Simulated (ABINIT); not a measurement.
**Quasiparticle gap of PtSeS (P3m1) in ABINIT**

Aim: the G0W0 gap of PtSeS (P3m1) on PBEsol with spin-orbit coupling, step by step.

Method: PBEsol and many-body steps on it, plane waves, in ABINIT 10.8.3.

### 1. The starting structure

It takes space group P3m1 (No. 156, trigonal). Conventional cell: a = 3.682 Å, b = 3.682 Å, c = 5.426 Å, α = 90.00°, β = 90.00°, γ = 120.00°. Nearest to Pt lie 3 S at 2.44 Å and 3 Se at 2.51 Å. Nearest to Se lie 3 Pt at 2.51 Å. S has 3 Pt at 2.44 Å nearest. Farther neighbours and most contacts between anions are not listed.

Structure file:

```cif
data_structure
_symmetry_space_group_name_H-M 'P 1'
_symmetry_Int_Tables_number 1
_cell_length_a 3.6825
_cell_length_b 3.6825
_cell_length_c 5.4264
_cell_angle_alpha 90.000
_cell_angle_beta 90.000
_cell_angle_gamma 120.000
_cell_volume 63.73
loop_
_atom_site_label
_atom_site_type_symbol
_atom_site_fract_x
_atom_site_fract_y
_atom_site_fract_z
_atom_site_occupancy
Pt1 Pt 0.33333 0.66667 0.00807 1
Se2 Se 0.00000 0.00000 0.76167 1
S3 S 0.66667 0.33333 0.23026 1
```

The cell and positions are those that the Materials Project relaxed with its own functionals (PBE, PBE+U or r2SCAN), kept fixed.

### 2. Ground state

This step: ABINIT 10.8.3; DFT, PBEsol with spin-orbit coupling, plane waves, norm-conserving pseudopotentials.

The ground-state density comes first.

Contents of run.abi:

```
acell 3*1.0 Angstrom
rprim 
  3.682483399834 -0.000000000008 0.000000000000
  -1.841241699910 3.189124173275 0.000000000000
  0.000000000000 0.000000000000 5.426380000000
ntypat 3
znucl 78 34 16
natom 3
typat 1 2 3
xred 
  0.333333333333 0.666666666667 0.008069000000
  -0.000000000000 0.000000000000 0.761670000000
  0.666666666667 0.333333333333 0.230261000000
pp_dirpath "pseudos"
pseudos "Pt.upf, Se.upf, S.upf"
ecut 48
nspinor 2
ngkpt 6 6 4
nshiftk 1
shiftk 0 0 0
kptopt 1
chksymbreak 0
nband 58
occopt 1
tolvrs 1e-10
nstep 60
prtwf 0
optforces 0
optstress 0
indata_prefix "in"
outdata_prefix "out"
tmpdata_prefix "tmp"
```

On the command line:

```
> OMP_NUM_THREADS=1 mpirun -n 8 abinit run.abi > log
```

Numbers of over 12 decimals in the logs are rounded to 6 here.

What it wrote:

```text
.Version 10.8.3 of ABINIT. v10.8.2 released Aug 2026.

 Symmetries : space group P3 m 1 (#156); Bravais hP (primitive hexag.)
================================================================================
 Values of the parameters that define the memory need of the present run
     intxc =       0    ionmov =       0      iscf =       7    lmnmax =      26
     lnmax =      26     mgfft =      64  mpssoang =       7    mqgrid =    3199
     natom =       3  nloc_mem =       1    nspden =       1   nspinor =       2
    nsppol =       1      nsym =       6    n1xccc =    2501    ntypat =       3
    occopt =       1   xclevel =       2
-    mband =          58        mffmem =           1         mkmem =           3
       mpw =        6856          nfft =      129600          nkpt =          24
================================================================================
  Rough estimation (10% accuracy) of disk space for files :
================================================================================

--------------------------------------------------------------------------------
------------- Echo of variables that govern the present computation ------------
--------------------------------------------------------------------------------
 -outvars: echo values of preprocessed input variables --------
            acell      1.8897261259E+00  1.8897261259E+00  1.8897261259E+00 Bohr

      chksymbreak           0
             ecut      4.80000000E+01 Hartree
-          fftalg         312

              ixc     -116133
              kpt      0.00000000E+00  0.00000000E+00  0.00000000E+00
                       1.66666667E-01  0.00000000E+00  0.00000000E+00
                       3.33333333E-01  0.00000000E+00  0.00000000E+00
                       5.00000000E-01  0.00000000E+00  0.00000000E+00
                       1.66666667E-01  1.66666667E-01  0.00000000E+00
                       3.33333333E-01  1.66666667E-01  0.00000000E+00
                       3.33333333E-01  3.33333333E-01  0.00000000E+00
                       0.00000000E+00  0.00000000E+00  2.50000000E-01
                       1.66666667E-01  0.00000000E+00  2.50000000E-01
   [... 13 further rows ...]
                       3.33333333E-01  1.66666667E-01  5.00000000E-01
                       3.33333333E-01  3.33333333E-01  5.00000000E-01
         kptrlatt        6    0    0      0    6    0      0    0    4
          kptrlen      4.10174882E+01
P           mkmem           3
            natom           3
            nband          58
            ngfft          45      45      64
             nkpt          24
          nspinor           2
            nstep          60
             nsym           6
           ntypat           3
              occ      1.000000  1.000000  1.000000  1.000000  1.000000  1.000000
                       1.000000  1.000000  1.000000  1.000000  1.000000  1.000000
                       1.000000  1.000000  1.000000  1.000000  1.000000  1.000000
                       1.000000  1.000000  1.000000  1.000000  1.000000  1.000000
                       1.000000  1.000000  1.000000  1.000000  1.000000  1.000000
                       1.000000  1.000000  1.000000  1.000000  1.000000  1.000000
                       1.000000  1.000000  1.000000  1.000000  1.000000  1.000000
                       1.000000  1.000000  1.000000  1.000000  1.000000  1.000000
                       0.000000  0.000000  0.000000  0.000000  0.000000  0.000000
                       0.000000  0.000000  0.000000  0.000000
        optforces           0
        optstress           0
            prtwf           0
            rprim      3.6824833998E+00 -8.0000000000E-12  0.0000000000E+00
[...]
spgroup         156

           tolvrs      1.00000000E-10

             xred      3.3333333333E-01  6.6666666667E-01  8.0690000000E-03
[...]
znucl       78.00000   34.00000   16.00000

================================================================================

 chkinp: Checking input parameters for consistency.

================================================================================
== DATASET  1 ==================================================================
-   mpi_nproc: 8, omp_nthreads: 1 (-1 if OMP is not activated)

--- !DatasetInfo
iteration_state: {dtset: 1, }
dimensions: {natom: 3, nkpt: 24, mband: 58, nsppol: 1, nspinor: 2, nspden: 1, mpw: 6856, }
cutoff_energies: {ecut:  48.0, pawecutdg:  -1.0, }
electrons: {nelect:   4.80000000E+01, charge:   0.00000000E+00, occopt:   1.00000000E+00, tsmear:   1.00000000E-02, }

 Real(R)+Recip(G) space primitive vectors, cartesian coordinates (Bohr,Bohr^-1):
 R(1)=  6.9588851  0.0000000  0.0000000  G(1)=  0.1437012  0.0829659  0.0000000
 R(2)= -3.4794425  6.0265713  0.0000000  G(2)=  0.0000000  0.1659318  0.0000000
 R(3)=  0.0000000  0.0000000 10.2543721  G(3)=  0.0000000  0.0000000  0.0975194
 Unit cell volume ucvol=  4.3005008E+02 bohr^3
 Angles (23,13,12)=  9.00000000E+01  9.00000000E+01  1.20000000E+02 degrees

 getcut: wavevector=  0.0000  0.0000  0.0000  ngfft=  45  45  64
         ecut(hartree)=     48.000   => boxcut(ratio)=   2.00118

--- Pseudopotential description ------------------------------------------------
- Pt Generated using ONCVPSP code by D. R. Hamann
[...]
nproj     2     2     2     0
     spin-orbit psp
        nprojso     4     3     0
  pspatm : epsatm=   25.28813453
         --- l  ekb(1:nproj) -->
[...]
spin-orbit 1    0.230117    0.110192   -0.000737   -0.000089
  spin-orbit 2    0.019988    0.015227   -0.000068
 pspatm: atomic psp has been read  and splines computed

- S Generated using ONCVPSP code by D. R. Hamann
- 16.00000   6.00000  180509                  znucl, zion, pspdat
12 -116133 2 -1 1146                          pspcod,pspxc,lmax,lloc,mmax
     nproj     2     3     2     0
     spin-orbit psp
        nprojso     3     3     0
  pspatm : epsatm=    8.72165897
         --- l  ekb(1:nproj) -->
[...]
1    3.284630    0.898160    0.000327
[...]
spin-orbit 1    0.096445   -0.028225    0.009538
  spin-orbit 2    0.001616    0.000365   -0.000196
 pspatm: atomic psp has been read  and splines computed

   2.90615088E+03                                ecore*ucvol(ha*bohr**3)
--------------------------------------------------------------------------------

_setup2: Arith. and geom. avg. npw (full set) are    6831.799    6831.788

================================================================================

--- !BeginCycle
iteration_state: {dtset: 1, }
solver: {iscf: 7, nstep: 60, nline: 4, wfoptalg: 0, }
tolerances: {tolvrs: 1.00E-10, }

     iter   Etot(hartree)      deltaE(h)  residm     vres2
 ETOT  1  -477.37069665560    -4.774E+02 1.847E+00 3.715E+03
 ETOT  2  -479.01739095638    -1.647E+00 2.726E-02 9.798E+03
 ETOT  3  -479.86360398257    -8.462E-01 1.013E-02 3.191E+02
 ETOT  4  -479.87653840373    -1.293E-02 1.851E-02 1.314E+02
 ETOT  5  -479.87895960889    -2.421E-03 4.297E-03 8.989E+01
 ETOT  6  -479.88403351601    -5.074E-03 1.797E-03 7.018E+00
 ETOT  7  -479.88444560071    -4.121E-04 1.407E-03 9.597E-01
 ETOT  8  -479.88449952899    -5.393E-05 1.206E-03 2.593E-02
 ETOT  9  -479.88450083940    -1.310E-06 1.846E-03 4.338E-04
 ETOT 10  -479.88450085974    -2.033E-08 1.162E-03 3.139E-06
 ETOT 11  -479.88450085991    -1.721E-10 1.181E-03 2.358E-07
 ETOT 12  -479.88450085992    -1.137E-11 7.314E-04 1.112E-08
 ETOT 13  -479.88450085990     1.785E-11 1.150E-03 1.840E-09
 ETOT 14  -479.88450085992    -1.859E-11 5.337E-04 1.051E-10
 ETOT 15  -479.88450085992     2.387E-12 8.794E-04 3.268E-12

 At SCF step   15       vres2   =  3.27E-12 < tolvrs=  1.00E-10 =>converged.

--- !ResultsGS
iteration_state: {dtset: 1, }
comment   : Summary of ground state results
lattice_vectors:
- [  6.9588851,  -0.0000000,   0.0000000, ]
- [ -3.4794425,   6.0265713,   0.0000000, ]
- [  0.0000000,   0.0000000,  10.2543721, ]
lattice_lengths: [   6.95889,    6.95889,   10.25437, ]
lattice_angles: [ 90.000,  90.000, 120.000, ] # degrees, (23, 13, 12)
lattice_volume:   4.3005008E+02
convergence: {deltae:  2.387E-12, res2:  3.268E-12, residm:  8.794E-04, diffor:  0.000E+00, }
etotal    :  -4.79884501E+02
entropy   :   0.00000000E+00
fermie    :   2.56891548E-01
cartesian_stress_tensor: null
pressure_GPa: null
xred      :
- [  3.3333E-01,   6.6667E-01,   8.0690E-03, Pt]
- [ -3.3336E-13,   3.3325E-13,   7.6167E-01, Se]
- [  6.6667E-01,   3.3333E-01,   2.3026E-01,  S]
cartesian_forces: null
force_length_stats: {min: null, max: null, mean: null, }

 Integrated electronic density in atomic spheres:
 ------------------------------------------------
 Atom  Sphere_radius  Integrated_density
[...]
2        2.00000         21.17480712
    3        2.00000          3.81466694
================================================================================

 ----iterations are completed or convergence reached----

 Mean square residual over all n,k,spin=   10.154E-07; max=  87.942E-05
 reduced coordinates (array xred) for    3 atoms
       0.333333333333      0.666666666667      0.008069000000
      -0.000000000000      0.000000000000      0.761670000000
       0.666666666666      0.333333333334      0.230261000000
 rms dE/dt=  0.0000E+00; max dE/dt=  0.0000E+00; dE/dt below (all hartree)
    1       0.000000000000      0.000000000000      0.000000000000
    2       0.000000000000      0.000000000000      0.000000000000
    3       0.000000000000      0.000000000000      0.000000000000

 cartesian coordinates (angstrom) at end:
    1      2.83e-12     2.126083     0.043785
    2     -1.84e-12     1.06e-12     4.133111
    3      1.841242     1.063041     1.249484
 length scales=  1.889726125908  1.889726125908  1.889726125908 bohr
              =  1.000000000000  1.000000000000  1.000000000000 angstroms
 prteigrs : about to open file out_EIG
 Fermi (or HOMO) energy (hartree) =   0.25689   Average Vxc (hartree)=  -0.39918
 Eigenvalues (hartree) for nkpt=  24  k points:
 kpt#   1, nband= 58, wtk=  0.00694, kpt=  0.0000  0.0000  0.0000 (reduced coord)
  -7.38932   -7.38932   -5.31876   -5.31876   -5.10342   -5.10342   -5.10240   -5.10240
  -3.38584   -3.38584   -2.11002   -2.11002   -1.55868   -1.55868   -1.55661   -1.55661
  -1.53306   -1.53306   -1.53185   -1.53185   -1.50064   -1.50064   -1.49946   -1.49946
  -1.49898   -1.49898   -0.28906   -0.28906   -0.20117   -0.20117    0.01966    0.01966
   0.02550    0.02550    0.03937    0.03937    0.11951    0.11951    0.12911    0.12911
   0.18392    0.18392    0.21654    0.21654    0.23025    0.23025    0.25689    0.25689
   0.32730    0.32730    0.33314    0.33314    0.41141    0.41141    0.42290    0.42290
   0.52498    0.52498
 prteigrs : prtvol=0 or 1, do not print more k-points.

--- !EnergyTerms
iteration_state     : {dtset: 1, }
comment             : Components of total free energy in Hartree
kinetic             :  1.87089755967962E+02
hartree             :  1.96417327342333E+02
xc                  : -5.53413943995970E+01
Ewald energy        : -2.11432793956029E+02
psp_core            :  6.75770338019927E+00
local_psp           : -5.26828441278816E+02
non_local_psp       : -7.65466579159692E+01
total_energy        : -4.79884500859917E+02
total_energy_eV     : -1.30583225063590E+04
band_energy         : -7.69638666410847E+01

== END DATASET(S) ==============================================================
================================================================================

 -outvars: echo values of variables after computation  --------
           etotal     -4.7988450086E+02
            nband          58
             nkpt          24
          spgroup         156
 [... the other variables as echoed above ...]

 Calculation completed.
```

It took 7.3 min on 8 MPI ranks of Arm Neoverse N1, shared host; peak memory 1.1 GiB.

This step gave:

* total energy: -13058.3225 eV
* gap: 0.3913 eV
* k of the valence top: 0, 0, 0
* k of the conduction bottom: 0.3333, 0.3333, 0
* least direct gap: 1.155 eV

The gap is indirect, with the least direct gap 0.76 eV higher.

(Part 1 of 3 ends here.)

[Paths, hosts, dates, memory and timing lines, banners, echoed tables and standing remarks are left out of the program output.]

[Logs are printed without paths, hosts, clocks, repeated set-up lines and the standing remarks that a program may print on its own settings, such as how far it seeks lower states.]

[Runs of the session that timed out or met a known fault of the program may be left out.]

[Hosts, paths, dates, database ids (printed as entryN), source tags and the programs' standing remarks are cut or masked in the printed files.]

[G0W0 gaps are taken among the corrected bands and points alone; a level outside them can change the order at an edge.]

[Where the unnamed code stands beside ABINIT at settings called matched, ABINIT's density can come from a denser mesh and the files from another edition; pairs whose starting gaps differed by over 0.03 eV were left out, so agreement reads better than it is.]
